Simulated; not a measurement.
System: GaP, space group P6_3mc.

Symmetry: P6_3mc, No. 186, hexagonal system. Conventional cell: a = 3.837 Å, b = 3.837 Å, c = 6.325 Å, α = 90.00°, β = 90.00°, γ = 120.00°. Ga has 4 P at 2.35 to 2.37 Å nearest. P has 4 Ga at 2.35 to 2.37 Å nearest. Farther neighbours are not listed.

```cif
data_structure
_symmetry_space_group_name_H-M 'P 1'
_symmetry_Int_Tables_number 1
_cell_length_a 3.8372
_cell_length_b 3.8372
_cell_length_c 6.3251
_cell_angle_alpha 90.000
_cell_angle_beta 90.000
_cell_angle_gamma 120.000
_cell_volume 80.66
loop_
_atom_site_label
_atom_site_type_symbol
_atom_site_fract_x
_atom_site_fract_y
_atom_site_fract_z
_atom_site_occupancy
Ga1 Ga 0.66667 0.33333 0.49999 1
Ga2 Ga 0.33333 0.66667 0.99999 1
P3 P 0.66667 0.33333 0.87401 1
P4 P 0.33333 0.66667 0.37401 1
```

Method: DFT LDA, scalar-relativistic, plane waves, PAW. Settings: cutoff 420 eV, 9×9×4 k-mesh, Gaussian occupations, smearing width 0.01 eV, band mesh 12×12×8, V/V0 1.03. Semilocal functionals usually give gaps that are too small, and light masses that are too light along with them. Spin–orbit coupling is left out, which can shift and split bands of the heavier elements.

**Question.** Give the electronic bands at this level of theory.

The 36 valence electrons fill 18 bands exactly, which allows a gap. The path shows a direct gap of 1.20 eV (valence top at Γ, conduction bottom at Γ).

Electronic bands along the path, in eV, zero at the Fermi level of the run; v1 is the highest filled band, c1 the lowest empty one:

| point | v4 | v3 | v2 | v1 | c1 | c2 | c3 | c4 |
| --- | --- | --- | --- | --- | --- | --- | --- | --- |
| Γ | -1.86 | -0.79 | -0.60 | -0.60 | 0.60 | 1.05 | 2.94 | 2.94 |
| halfway | -3.81 | -2.77 | -1.67 | -1.29 | 1.26 | 2.32 | 3.59 | 3.90 |
| M | -4.87 | -3.39 | -3.13 | -1.83 | 0.76 | 2.13 | 3.08 | 3.94 |
| halfway | -4.91 | -4.12 | -3.25 | -2.82 | 2.05 | 2.45 | 3.44 | 4.72 |
| K | -5.38 | -3.78 | -3.78 | -3.53 | 1.45 | 4.29 | 4.29 | 6.07 |
| halfway | -4.30 | -3.49 | -1.92 | -1.83 | 2.54 | 2.58 | 3.30 | 3.50 |
| Γ | -1.86 | -0.79 | -0.60 | -0.60 | 0.60 | 1.05 | 2.94 | 2.94 |
| halfway | -1.72 | -1.72 | -0.84 | -0.84 | 0.81 | 1.95 | 3.16 | 3.16 |
| A | -1.32 | -1.32 | -1.32 | -1.32 | 1.38 | 1.38 | 3.72 | 3.72 |
| halfway | -3.11 | -3.11 | -2.15 | -2.15 | 1.70 | 1.70 | 3.70 | 3.70 |
| L | -2.82 | -2.82 | -2.74 | -2.74 | 0.93 | 0.93 | 2.31 | 2.31 |
| halfway | -3.92 | -3.92 | -2.50 | -2.50 | 1.56 | 1.56 | 3.38 | 3.38 |
| H | -4.64 | -4.64 | -2.37 | -2.37 | 1.74 | 1.74 | 4.06 | 4.06 |
| halfway | -3.03 | -3.03 | -2.83 | -2.83 | 2.46 | 2.46 | 3.67 | 3.67 |
| A | -1.32 | -1.32 | -1.32 | -1.32 | 1.38 | 1.38 | 3.72 | 3.72 |
| jump to L | -2.82 | -2.82 | -2.74 | -2.74 | 0.93 | 0.93 | 2.31 | 2.31 |
| halfway | -4.15 | -3.22 | -2.62 | -2.14 | 0.94 | 1.04 | 3.06 | 3.68 |
| M | -4.87 | -3.39 | -3.13 | -1.83 | 0.76 | 2.13 | 3.08 | 3.94 |
| jump to H | -4.64 | -4.64 | -2.37 | -2.37 | 1.74 | 1.74 | 4.06 | 4.06 |
| halfway | -5.18 | -3.93 | -3.12 | -3.12 | 2.23 | 2.92 | 2.92 | 5.63 |
| K | -5.38 | -3.78 | -3.78 | -3.53 | 1.45 | 4.29 | 4.29 | 6.07 |

Measured cost of this study's runs, whether or not they are used above (LDA, GaP, 4 atoms, cutoff 420 eV), all on 4 threads of Arm Neoverse V2, shared host:

| run | k-mesh | dense mesh | runs | wall time |
| --- | --- | --- | --- | --- |
| SCF | 6×6×4 | – | 1 | 0.86 s |
| cell relaxation | 9×9×4 | – | 8 | 3.3 to 7.2 s each |
| SCF, dense-mesh levels and bands, from a saved state | 9×9×4 | 12×12×8 | 3 | 5.7 to 6.3 s each |
| SCF and states at listed k-points, from a saved state | 9×9×4 | – | 16 | 1.9 to 8.9 s each |
| SCF, dense-mesh levels and bands, from a saved state | 9×9×4 | 18×18×8 | 3 | 7.8 to 8.2 s each |

[Launcher and loader lines and one remark on files are left out of these logs.]

[Logs are printed without paths, hosts, clocks, repeated set-up lines and the standing remarks that a program may print on its own settings, such as how far it seeks lower states.]

[Hosts, paths, dates, database ids (printed as entryN), source tags and the programs' standing remarks are cut or masked in the printed files.]
